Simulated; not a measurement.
# CdMoO4 (I4_1/a): the gap up the ladder of methods

Wanted: a ladder of band gaps for CdMoO4 (I4_1/a), from density functionals to G0W0.

Calculated with an electronic-structure code; density functionals, hybrids and G0W0, plane waves, PAW.

## 1. The starting structure

Symmetry: I4_1/a, No. 88, tetragonal system. Conventional cell: a = 5.156 Å, b = 5.156 Å, c = 11.196 Å, α = 90.00°, β = 90.00°, γ = 90.00°. Nearest to Cd lie 8 O at 2.40 to 2.41 Å. Nearest to Mo lie 4 O at 1.78 Å. O has 1 Mo at 1.78 Å and 2 Cd at 2.40 to 2.41 Å nearest. Farther neighbours and most contacts between anions are not listed.

Geometry: measured cell, ions relaxed with LDA. The runs that relaxed it are not among those shown. The default PAW set here is soft_2. Its files were made with PBE.

## 2. LDA on the 6×6×6 mesh

Levels along a band path and on the mesh show where this functional puts the band edges.

This step: DFT, LDA, plane waves, PAW.

input.yaml reads:

```yaml
crystal:
  lattice:
    - [-2.578, 2.578, 5.598]
    - [2.578, -2.578, 5.598]
    - [2.578, 2.578, -5.598]
  atoms:
    - { symbol: Cd, position: [0.75, 0.25, 0.5] }
    - { symbol: Cd, position: [0.0, 0.0, 0.0] }
    - { symbol: Mo, position: [0.25, 0.75, 0.5] }
    - { symbol: Mo, position: [0.5, 0.5, 0.0] }
    - { symbol: O, position: [0.0069584136, 0.907320453, 0.5872757431] }
    - { symbol: O, position: [0.657320453, 0.57004471, 0.4003620394] }
    - { symbol: O, position: [0.32004471, 0.4196826705, 0.4127242569] }
    - { symbol: O, position: [0.1696826705, 0.2569584136, 0.5996379606] }
    - { symbol: O, position: [0.7430415864, 0.342679547, 0.9127242569] }
    - { symbol: O, position: [0.092679547, 0.67995529, 0.0996379606] }
    - { symbol: O, position: [0.42995529, 0.8303173295, 0.0872757431] }
    - { symbol: O, position: [0.5803173295, 0.9930415864, 0.9003620394] }
kpoints:
  mp_grid: { grid: [6, 6, 6] }
  band_path:
    path:
      - [[0.0, 0.0, 0.0], [0.0, 0.0, 0.5], [0.25, 0.25, 0.25], [0.0, 0.5, 0.0], [0.0, 0.0, 0.0], [0.5, 0.5, -0.5], [0.30302004, 0.69697996, -0.30302004]]
      - [[-0.30302004, 0.30302004, 0.30302004], [0.0, 0.0, 0.0]]
      - [[0.0, 0.0, 0.5], [-0.10604008, 0.10604008, 0.5]]
      - [[0.5, 0.5, -0.10604008], [0.5, 0.5, -0.5]]
    npoints: 10
hamiltonian:
  xc: lda
scf:
  occupations: { method: fermi_dirac, width: 0.02 }
  n_extra_bands: 8
output:
  eigenvalues: true
  write_density: true
  write_potential: true
  elf: true
  volumetric_format: npy
```

The run is started by

```bash
dft run input.yaml --threads 3 --pin off --max-ram 92160MiB --backend cuda --events-out ev --progress --plain --runs-dir out --devices 1 --max-vram 13GiB
```

Numbers of over 12 decimals in the logs are rounded to 6 here.

Output:

```text
scf.n_extra_bands = 8 over 58 filled bands (N_el = 116.0): the run solves 66 bands
GPUs: using 1 of 1 available (devices: 1).
Engine: dft, x86_64-unknown-linux-gnu
Pseudopotentials: kind: paw
Pseudopotential: Cd, paw, valence charge 20, recommended cutoff 420 eV (normal), Cd.paw
Pseudopotential: Mo, paw, valence charge 14, recommended cutoff 420 eV (normal), Mo.paw
Pseudopotential: O, paw, valence charge 6, recommended cutoff 420 eV (normal), O.paw
Functional definition: SPW92
  exchange = slater_x
  correlation = pw_c
device memory: the entry about to start is reckoned to put 5.6 GiB on a device that reports 66.2 GiB free (of which the cap on the GPU budget leaves the run 13.0 GiB)
GPU FFT provider: cuFFT
GPU libraries: cuBLAS 13.8.2, cuFFT 12.4.0, cuSOLVER 12.3.4
Crystal: 12 atoms, lattice volume = 148.819 Å³
Basis set: ecut = 420 eV, 2899 PW (Γ)
Bands: 66, of which v1, the nominal top of the filled ones, is band 58 counted from 1 (57 counted from 0)
Symmetry: 8 space group operations
Space group: I41/a (ITA 88), of the structure as read, at distance tolerance 5.3e-5 Å
k-points: 36 of 216
Non-local potential: Cd, projectors of the file, l = 0: 3, l = 1: 2, l = 2: 2, l = 3: 1
Non-local potential: Mo, projectors of the file, l = 0: 3, l = 1: 2, l = 2: 2, l = 3: 1
Non-local potential: O, projectors of the file, l = 0: 2, l = 1: 2, l = 2: 1
PAW form: soft (Blöchl's): semilocal exchange-correlation on the pseudo side does not see the compensation charge
PAW frozen core: Cd, regenerated for the run's functional, and the local potential with it (the file was generated under x = pbe(κ = 0.804, μ = 0.219515), c = pbe(β = 0.066725))
PAW frozen core: Mo, regenerated for the run's functional, and the local potential with it (the file was generated under x = pbe(κ = 0.804, μ = 0.219515), c = pbe(β = 0.066725))
PAW frozen core: O, regenerated for the run's functional, and the local potential with it (the file was generated under x = pbe(κ = 0.804, μ = 0.219515), c = pbe(β = 0.066725))
PAW one-centre angular grid: Cd, 590 points (default); XC on 64 Gauss nodes
PAW one-centre angular grid: Mo, 590 points (default); XC on 64 Gauss nodes
PAW one-centre angular grid: O, 110 points (default); XC on 64 Gauss nodes
Initial density: superposition of atomic densities (neutral atoms: chi_scale 0, normalization atom), corrected by the library's trained network
Initial wavefunctions: pseudopotential atomic-orbital guess
GPU buffer pool allocated for 91125 grid points (all kernels)
GPU transforms: local potential and band sums: pruned to the plane-wave sphere, on 45×45×45
Functional: x = slater, c = lda
SCF iter   1: F=—  HF=-30364.172616 eV  |F-HF|=—  |Δ(HF+E_count)|=         —  Δρ=1.84e-2  dr2=4.24e-1  ethr=1.77e-3  ⟨swp⟩=6.6  Hψ=8892  notcnv=0
preconditioner: auto → Resta (q_TF=auto, 2.617 Å⁻¹)  ε∞=8.3  [insulator: Δε(μ)=2.146 eV  Ē_g=10.338 eV  σ=0.020 eV  W_gap=1.00  n_scr=36 (ndim 8)  ℏωp=27.9 eV  f_vac=0.048  D(μ)=0.00/eV (n_scr^D=0)  ε∞_Penn≈8.3]
SCF iter   2: F=—  HF=-30364.077686 eV  |F-HF|=—  |Δ(HF+E_count)|=   9.49e-2  Δρ=6.70e-3  dr2=7.87e-2  ethr=3.65e-4  ⟨swp⟩=2.2  Hψ=4188  notcnv=0  defer=129
SCF iter   3: F=—  HF=-30364.064425 eV  |F-HF|=—  |Δ(HF+E_count)|=   1.33e-2  Δρ=3.16e-3  dr2=1.36e-2  ethr=6.78e-5  ⟨swp⟩=2.0  Hψ=3371  notcnv=0  defer=129
SCF iter   4: F=—  HF=-30364.061254 eV  |F-HF|=—  |Δ(HF+E_count)|=   3.17e-3  Δρ=1.19e-3  dr2=2.07e-3  ethr=1.17e-5  ⟨swp⟩=2.0  Hψ=3297  notcnv=0  defer=129
SCF iter   5: F=—  HF=-30364.061033 eV  |F-HF|=—  |Δ(HF+E_count)|=   2.21e-4  Δρ=2.20e-4  dr2=8.89e-5  ethr=1.78e-6  ⟨swp⟩=2.0  Hψ=3276  notcnv=0  defer=129
SCF iter   6: F=—  HF=-30364.061478 eV  |F-HF|=—  |Δ(HF+E_count)|=   4.44e-4  Δρ=6.22e-5  dr2=5.36e-6  ethr=7.67e-8  ⟨swp⟩=2.0  Hψ=3329  notcnv=0  defer=129
SCF iter   7: F=—  HF=-30364.061480 eV  |F-HF|=—  |Δ(HF+E_count)|=   2.14e-6  Δρ=1.21e-5  dr2=2.85e-7  ethr=4.62e-9  ⟨swp⟩=2.0  Hψ=3758  notcnv=0  defer=129
SCF iter   8: F=-30364.061480 eV  HF=-30364.061480 eV  |F-HF|=3.73e-9  |Δ(HF+E_count)|=   5.63e-8  Δρ=2.83e-6  dr2=1.49e-8  ethr=8.62e-11  ⟨swp⟩=7.1  Hψ=6064  notcnv=0
SCF 1 converged in 8 iterations: F = -30364.061480 eV  dr2 = 1.49e-8
[...]
device memory: the entry about to start is reckoned to put 4.2 GiB on a device that reports 48.7 GiB free (of which the cap on the GPU budget leaves the run 13.0 GiB)
NSCF: frozen V_eff on 94 k-points
SCF converged after 8 iterations
Free energy (F): -30364.061480 eV
Harris-Foulkes:  -30364.061480 eV  (|F-HF|=3.73e-9)
Internal energy: -30364.061480 eV  (E = F + TS)
E sigma→0 (E₀):  -30364.061480 eV
Fermi energy:    9.676785 eV
--- Per-component energies (eV) ---
  E_band       = -1298.426056
  E_kinetic    = 3271.509534
  E_local      = -11398.085928  (includes V_loc(G=0)·N_el)
  E_nonlocal   = 778.289621
  E_hartree    = 4679.465500
  E_xc         = -1286.077226
  E_vxc        = -1633.084516  (∫ρ·V_xc dr)
  E_paw        = -15252.220466  (= ΣΔE_a)
  E_vpaw       = -1676.004406  (= ΣTr[D̂ρ^β])
  E_aug_tail   = 0.020001  (compensation charges beyond the density's cutoff)
  E_ewald      = -11160.216658
  E_core_change = 3.254142  (= ΣΔE_core)
  E_smearing   = -0.000000  (= −TS)
  E_closure    = 0.000000  (closes the sum)
  Σ components = -30364.061480   (vs F -30364.061480, Δ=0.00e0)
--- Band table (eV; the first three rows and the last of 36) ---
  k-point 0: bands = [... 54 lower, 7.9366, 8.2674, 8.5057, 8.5057, 10.8534, 12.1239, 12.3906, 12.5476, ... 4 higher]
  k-point 1: bands = [... 54 lower, 8.0446, 8.1360, 8.2344, 8.5081, 11.2260, 12.2104, 12.3778, 12.5068, ... 4 higher]
  k-point 2: bands = [... 54 lower, 7.8334, 7.9965, 8.0182, 8.3103, 11.9045, 12.3953, 12.4109, 12.6000, ... 4 higher]
  k-point 35: bands = [... 54 lower, 8.2746, 8.2746, 8.4010, 8.4010, 11.0668, 11.0668, 12.5044, 12.5044, ... 4 higher]
```

It took 17 s on 1 × NVIDIA H100 80GB HBM3 (shared by 6 runs) with 3 threads of AMD EPYC 7R13 (Zen 3), shared host; peak memory 1 GiB; 27 s of CPU time.

Numbers from this step:

| Property | Result |
| --- | --- |
| filled bands | 58 |
| gap | 2.290 eV |
| valence top at | k = (0.000, 0.000, 0.100) |
| conduction bottom at | k = (0.250, 0.250, -0.250) |
| least direct gap | 2.341 eV |

Over mesh and path the gap is 2.290 eV, from k = (0.000, 0.000, 0.100) to k = (0.250, 0.250, -0.250). The least direct gap found is 2.341 eV, at k = (0.150, 0.150, -0.150). On the 6×6×6 mesh alone the same run gives 2.310 eV, so that mesh misses an edge of LDA: 2.310 − 2.290 = +0.020 eV.

## 3. LDA+SOC on the 6×6×6 mesh

This run has two-component orbitals with spin-orbit coupling.

This step: DFT, LDA with spin-orbit coupling, plane waves, PAW.

input.yaml, the sections that differ from step 2:

```yaml
kpoints:
  mp_grid: { grid: [6, 6, 6] }
  band_path:
    path:
      - [0.0, 0.0, 0.0]
      - [0.0, 0.0, 0.5]
      - [0.25, 0.25, 0.25]
      - [0.0, 0.5, 0.0]
      - [0.5, 0.5, -0.5]
      - [0.30302004, 0.69697996, -0.30302004]
      - [-0.30302004, 0.30302004, 0.30302004]
      - [-0.10604008, 0.10604008, 0.5]
      - [0.0, 0.0, 0.1]
      - [0.25, 0.25, -0.25]
      - [0.15, 0.15, -0.15]
    npoints: 1
scf:
  occupations: { method: fixed }
  n_extra_bands: 16
magnetization:
  noncollinear: true
  spin_orbit: true
output:
  eigenvalues: true
# crystal, hamiltonian: as in step 2
```

Output:

```text
[...]
GPUs: using 1 of 1 available (devices: 1).
[...]
non-collinear run that drives no moment, with spin-orbit: no starting moment large enough to seed its density (crystal.atoms[].spin), no starting occupations that ask for one, no magnetisation constraint and no magnetic field, so the semilocal B_xc is pinned to zero
[...]
GPU FFT provider: cuFFT
GPU libraries: cuBLAS 13.8.2, cuFFT 12.4.0, cuSOLVER 12.3.4
Crystal: 12 atoms, lattice volume = 148.819 Å³
Basis set: ecut = 420 eV, 2899 PW (Γ)
Bands: 132, of which v1, the nominal top of the filled ones, is band 116 counted from 1 (115 counted from 0)
Symmetry: 8 space group operations + 8 with time reversal
[...]
k-points: 36 of 216
Projection manifold: j_resolved (fully-relativistic pseudo-atomic orbitals)
[...]
GPU buffer pool allocated for 91125 grid points (all kernels)
[...]
site 7: m = (+0.0000, +0.0000, +0.0000) μB, |m| = 0.0000 μB  (R = 0.73 Å)
  site 8: m = (+0.0000, +0.0000, +0.0000) μB, |m| = 0.0000 μB  (R = 0.73 Å)
  site 9: m = (+0.0000, +0.0000, +0.0000) μB, |m| = 0.0000 μB  (R = 0.73 Å)
  site 10: m = (+0.0000, +0.0000, +0.0000) μB, |m| = 0.0000 μB  (R = 0.73 Å)
  site 11: m = (+0.0000, +0.0000, +0.0000) μB, |m| = 0.0000 μB  (R = 0.73 Å)
Free energy (F): -30371.520324 eV
[...]
Internal energy: -30371.520324 eV  (E = F + TS)
E sigma→0 (E₀):  -30371.520324 eV
Fermi energy:    8.514053 eV
[...]
--- Band table (eV; the first three rows and the last of 36) ---
  k-point 0: bands = [... 112 lower, 8.5010, 8.5010, 8.5141, 8.5141, 10.8555, 10.8555, 12.1232, 12.1232, ... 12 higher]
  k-point 1: bands = [... 112 lower, 8.2368, 8.2368, 8.5105, 8.5105, 11.2265, 11.2265, 12.2085, 12.2085, ... 12 higher]
  k-point 2: bands = [... 112 lower, 8.0256, 8.0256, 8.3132, 8.3132, 11.9027, 11.9027, 12.3910, 12.3910, ... 12 higher]
  k-point 35: bands = [... 112 lower, 8.4038, 8.4038, 8.4038, 8.4038, 11.0683, 11.0683, 11.0683, 11.0683, ... 12 higher]
[key lines of the parts left out:]
SCF converged after 10 iterations
Magnetization: |M| = 0.0000 μB,  M = (+0.0000, +0.0000, +0.0000) μB
```

It took 7.7 s on 1 × NVIDIA H100 80GB HBM3 (shared by 6 runs) with 3 threads; peak memory 1.1 GiB; 12 s of CPU time.

Numbers from this step:

* gap: 2.290 eV
* valence top at: k = (0.000, 0.000, 0.100)
* conduction bottom at: k = (0.250, 0.250, -0.250)
* least direct gap: 2.334 eV

Over mesh and listed points the gap is 2.290 eV, from k = (0.000, 0.000, 0.100) to k = (0.250, 0.250, -0.250). The least direct gap found is 2.334 eV, at k = (0.150, 0.150, -0.150). On the 6×6×6 mesh alone the same run gives 2.306 eV, so that mesh misses an edge of LDA+SOC: 2.306 − 2.290 = +0.016 eV. LDA+SOC against LDA: 2.290 − 2.290 = +0.000 eV, with the same mesh, set of files (read in its fully relativistic form for the spin-orbit run) and cutoff, and both edges at the same k points. The spin-orbit run sees mesh and listed points alone, so its gap is an upper bound: the coupling can move an edge off these points, and the change over the zone, its sign included where it is small, is not known.

## 4. HSE06 on the 4×4×4 mesh

HSE06 mixes in a quarter of exact exchange at short range.

This step: DFT, HSE06, plane waves, PAW.

Changes to input.yaml since step 3:

```diff
@@ -19,3 +19,3 @@
 kpoints:
-  mp_grid: { grid: [6, 6, 6] }
+  mp_grid: { grid: [4, 4, 4] }
   band_path:
@@ -35,10 +35,11 @@
 hamiltonian:
-  xc: lda
+  xc: hse06
 scf:
   occupations: { method: fixed }
-  n_extra_bands: 16
-magnetization:
-  noncollinear: true
-  spin_orbit: true
+  n_extra_bands: 8
 output:
   eigenvalues: true
+  write_density: true
+  write_potential: true
+  elf: true
+  volumetric_format: npy
```

Output:

```text
[...]
GPUs: using 1 of 1 available (devices: 1).
[...]
davidson cushion auto → on  (no smearing: the cushion is to keep the highest requested band from converging to the state above it; pin scf.eigensolver.cushion to override)
[...]
GPU FFT provider: cuFFT
GPU libraries: cuBLAS 13.8.2, cuFFT 12.4.0, cuSOLVER 12.3.4
Crystal: 12 atoms, lattice volume = 148.819 Å³
Basis set: ecut = 420 eV, 2899 PW (Γ)
[...]
Fermi energy:    7.796883 eV
[...]
--- Band table (eV; the first three rows and the last of 14) ---
  k-point 0: bands = [... 54 lower, 7.2348, 7.5543, 7.7969, 7.7969, 11.6628, 12.8678, 13.2716, 13.2984, ... 4 higher]
  k-point 1: bands = [... 54 lower, 7.2127, 7.3078, 7.3449, 7.7311, 12.3547, 13.0639, 13.1988, 13.3206, ... 4 higher]
  k-point 2: bands = [... 54 lower, 7.1949, 7.1949, 7.2695, 7.2695, 13.1039, 13.1039, 13.2859, 13.2859, ... 4 higher]
  k-point 13: bands = [... 54 lower, 7.5784, 7.5784, 7.6919, 7.6919, 11.9298, 11.9298, 13.2557, 13.2557, ... 4 higher]
[key lines of the parts left out:]
Free energy (F): -30970.157402 eV
```

It took 51 s on 1 × NVIDIA H100 80GB HBM3 (shared by 6 runs) with 3 threads; peak memory 1.9 GiB.

Numbers from this step:

* gap: 3.835 eV
* valence top at: k = (0.000, 0.000, 0.100)
* conduction bottom at: k = (0.250, 0.250, -0.250)
* least direct gap: 3.866 eV
* exact-exchange fraction: 0.25

Over mesh and listed points the gap is 3.835 eV, from k = (0.000, 0.000, 0.100) to k = (0.250, 0.250, -0.250). The least direct gap found is 3.866 eV, at k = Γ. On the 4×4×4 mesh alone the same run gives 3.844 eV, so that mesh misses an edge of HSE06: 3.844 − 3.835 = +0.009 eV. HSE06 against LDA: 3.835 − 2.290 = +1.545 eV. The runs also differ in mesh (6×6×6 and 4×4×4), so how much of this comes from the functional alone is not known.

## 5. PBE0 on the 4×4×4 mesh

PBE0 mixes in a quarter of exact exchange at all distances.

This step: DFT, PBE0, plane waves, PAW.

Changes to input.yaml since step 4:

```diff
@@ -35,3 +35,3 @@
 hamiltonian:
-  xc: hse06
+  xc: pbe0
 scf:
@@ -41,5 +41 @@
   eigenvalues: true
-  write_density: true
-  write_potential: true
-  elf: true
-  volumetric_format: npy
```

Output:

```text
[...]
GPUs: using 1 of 1 available (devices: 1).
[...]
GPU FFT provider: cuFFT
GPU libraries: cuBLAS 13.8.2, cuFFT 12.4.0, cuSOLVER 12.3.4
Crystal: 12 atoms, lattice volume = 148.819 Å³
Basis set: ecut = 420 eV, 2899 PW (Γ)
Bands: 66, of which v1, the nominal top of the filled ones, is band 58 counted from 1 (57 counted from 0)
Symmetry: 8 space group operations
[...]
k-points: 14 of 64
[...]
Fermi energy:    7.399694 eV
[...]
--- Band table (eV; the first three rows and the last of 14) ---
  k-point 0: bands = [... 54 lower, 6.8354, 7.1618, 7.3997, 7.3997, 12.0269, 13.2430, 13.6502, 13.6760, ... 4 higher]
  k-point 1: bands = [... 54 lower, 6.8135, 6.9093, 6.9473, 7.3363, 12.7276, 13.4415, 13.5772, 13.6981, ... 4 higher]
  k-point 2: bands = [... 54 lower, 6.7944, 6.7944, 6.8714, 6.8714, 13.4856, 13.4856, 13.6660, 13.6660, ... 4 higher]
  k-point 13: bands = [... 54 lower, 7.1833, 7.1833, 7.2964, 7.2964, 12.2902, 12.2902, 13.6364, 13.6364, ... 4 higher]
[key lines of the parts left out:]
Free energy (F): -30968.779149 eV
```

The job ended after 54 s (1 × NVIDIA H100 80GB HBM3 (shared by 6 runs) with 3 threads; peak memory 1.9 GiB; 2.1 min of CPU time).

Numbers from this step:

```yaml
gap: 4.592 eV
valence_top_at: k = (0.000, 0.000, 0.100)
conduction_bottom_at: k = (0.250, 0.250, -0.250)
least_direct_gap: 4.627 eV
exact_exchange_fraction: 0.25
```

Over mesh and listed points the gap is 4.592 eV, from k = (0.000, 0.000, 0.100) to k = (0.250, 0.250, -0.250). The least direct gap found is 4.627 eV, at k = Γ. On the 4×4×4 mesh alone the same run gives 4.601 eV, so that mesh misses an edge of PBE0: 4.601 − 4.592 = +0.009 eV. PBE0 against HSE06: 4.592 − 3.835 = +0.757 eV, with the same mesh, files and cutoff, and both edges at the same k points.

## 6. G0W0@LDA, 4×4×4 mesh, 816 empty bands, screening to 180 eV

G0W0 replaces the xc potential by a self-energy built once from the orbitals of the start. Levels are corrected in the window of bands that the input names, at points of the mesh.

This step: G0W0 on LDA, plane waves, PAW.

Changes to input.yaml since step 5:

```diff
@@ -20,22 +20,11 @@
   mp_grid: { grid: [4, 4, 4] }
-  band_path:
-    path:
-      - [0.0, 0.0, 0.0]
-      - [0.0, 0.0, 0.5]
-      - [0.25, 0.25, 0.25]
-      - [0.0, 0.5, 0.0]
-      - [0.5, 0.5, -0.5]
-      - [0.30302004, 0.69697996, -0.30302004]
-      - [-0.30302004, 0.30302004, 0.30302004]
-      - [-0.10604008, 0.10604008, 0.5]
-      - [0.0, 0.0, 0.1]
-      - [0.25, 0.25, -0.25]
-      - [0.15, 0.15, -0.15]
-    npoints: 1
 hamiltonian:
-  xc: pbe0
+  xc: lda
 scf:
   occupations: { method: fixed }
-  n_extra_bands: 8
-output:
-  eigenvalues: true
+gw:
+  n_empty_bands: 816
+  ecut_chi: 180.0
+  qp_bands: [v4, c4]
+  qp_kpoints: band_edges
+  screening: { model: contour_deformation }
```

Output:

```text
GPUs: using 1 of 1 available (devices: 1).
[...]
GPU FFT provider: cuFFT
GPU libraries: cuBLAS 13.8.2, cuFFT 12.4.0, cuSOLVER 12.3.4
Crystal: 12 atoms, lattice volume = 148.819 Å³
Basis set: ecut = 420 eV, 2899 PW (Γ)
Bands: 70, of which v1, the nominal top of the filled ones, is band 58 counted from 1 (57 counted from 0)
Symmetry: 8 space group operations
[...]
k-points: 14 of 64
[...]
0    62     12.5476   -16.9678    -4.4824   -22.6786  0.7508    13.8024    13.7761  root
[...]
13    59     11.0668   -13.9348    -4.6102   -19.6620  0.7858    12.1989    12.1838  root
    13    60     11.0668   -13.9348    -4.6102   -19.6620  0.7858    12.1989    12.1838  root
    13    61     12.5044   -16.9812    -4.5678   -22.7800  0.7493    13.7626    13.7354  root
    13    62     12.5044   -16.9812    -4.5678   -22.7800  0.7493    13.7626    13.7354  root
[key lines of the parts left out:]
SCF converged after 8 iterations
Free energy (F): -30364.062312 eV
Fermi energy:    8.505778 eV
```

The job ended after 3.2 min (1 × NVIDIA H100 80GB HBM3 (shared by 6 runs) with 3 threads; peak memory 3.5 GiB).

Numbers from this step:

* bands summed: 874
* RPA ε∞ on this mesh (eigenvalues): 4.823, 4.974, 4.974
* plane waves in the screening matrix: 833
* G0W0 gap over the corrected points: 3.882 eV
* k of the valence top: 0, 0, 0
* k of the conduction bottom: 0.25, 0.25, -0.25
* starting gap on the mesh: 2.298 eV
* Z at the valence top: 0.7276
* Z at the conduction bottom: 0.7851
* least direct G0W0 gap over the corrected points: 3.931 eV

Over 12 of 14 irreducible mesh points the G0W0 gap is 3.882 eV, from k = Γ to k = (0.250, 0.250, -0.250). The LDA gap of this run on the mesh is 2.298 eV. The two states that bound the G0W0 gap lie that far apart at the start, so the correction of the gap is 3.882 − 2.298 = +1.584 eV.

(Continued in part 2 of 2.)

[Paths, hosts, dates, memory and timing lines, banners, echoed tables and standing remarks are left out of the program output.]

[Logs are printed without paths, hosts, clocks, repeated set-up lines and the standing remarks that a program may print on its own settings, such as how far it seeks lower states.]

[Runs of the session that timed out or met a known fault of the program may be left out.]

[Cells called generated may have been cut or substituted from an entry of the Crystallography Open Database or the Materials Project.]

[Hosts, paths, dates, database ids (printed as entryN), source tags and the programs' standing remarks are cut or masked in the printed files.]

[Where an RPA ε∞ is given, it is that of the G0W0 mesh and is not shown converged in it. Names of k-points follow the symmetry that the program found, which can be lower than the space group named. Band edges on a path are those of the sampled points; other points can move an edge, and change direct to indirect where valleys lie close.]

[Hybrid gaps are those of their k-mesh and are not shown converged in it.]
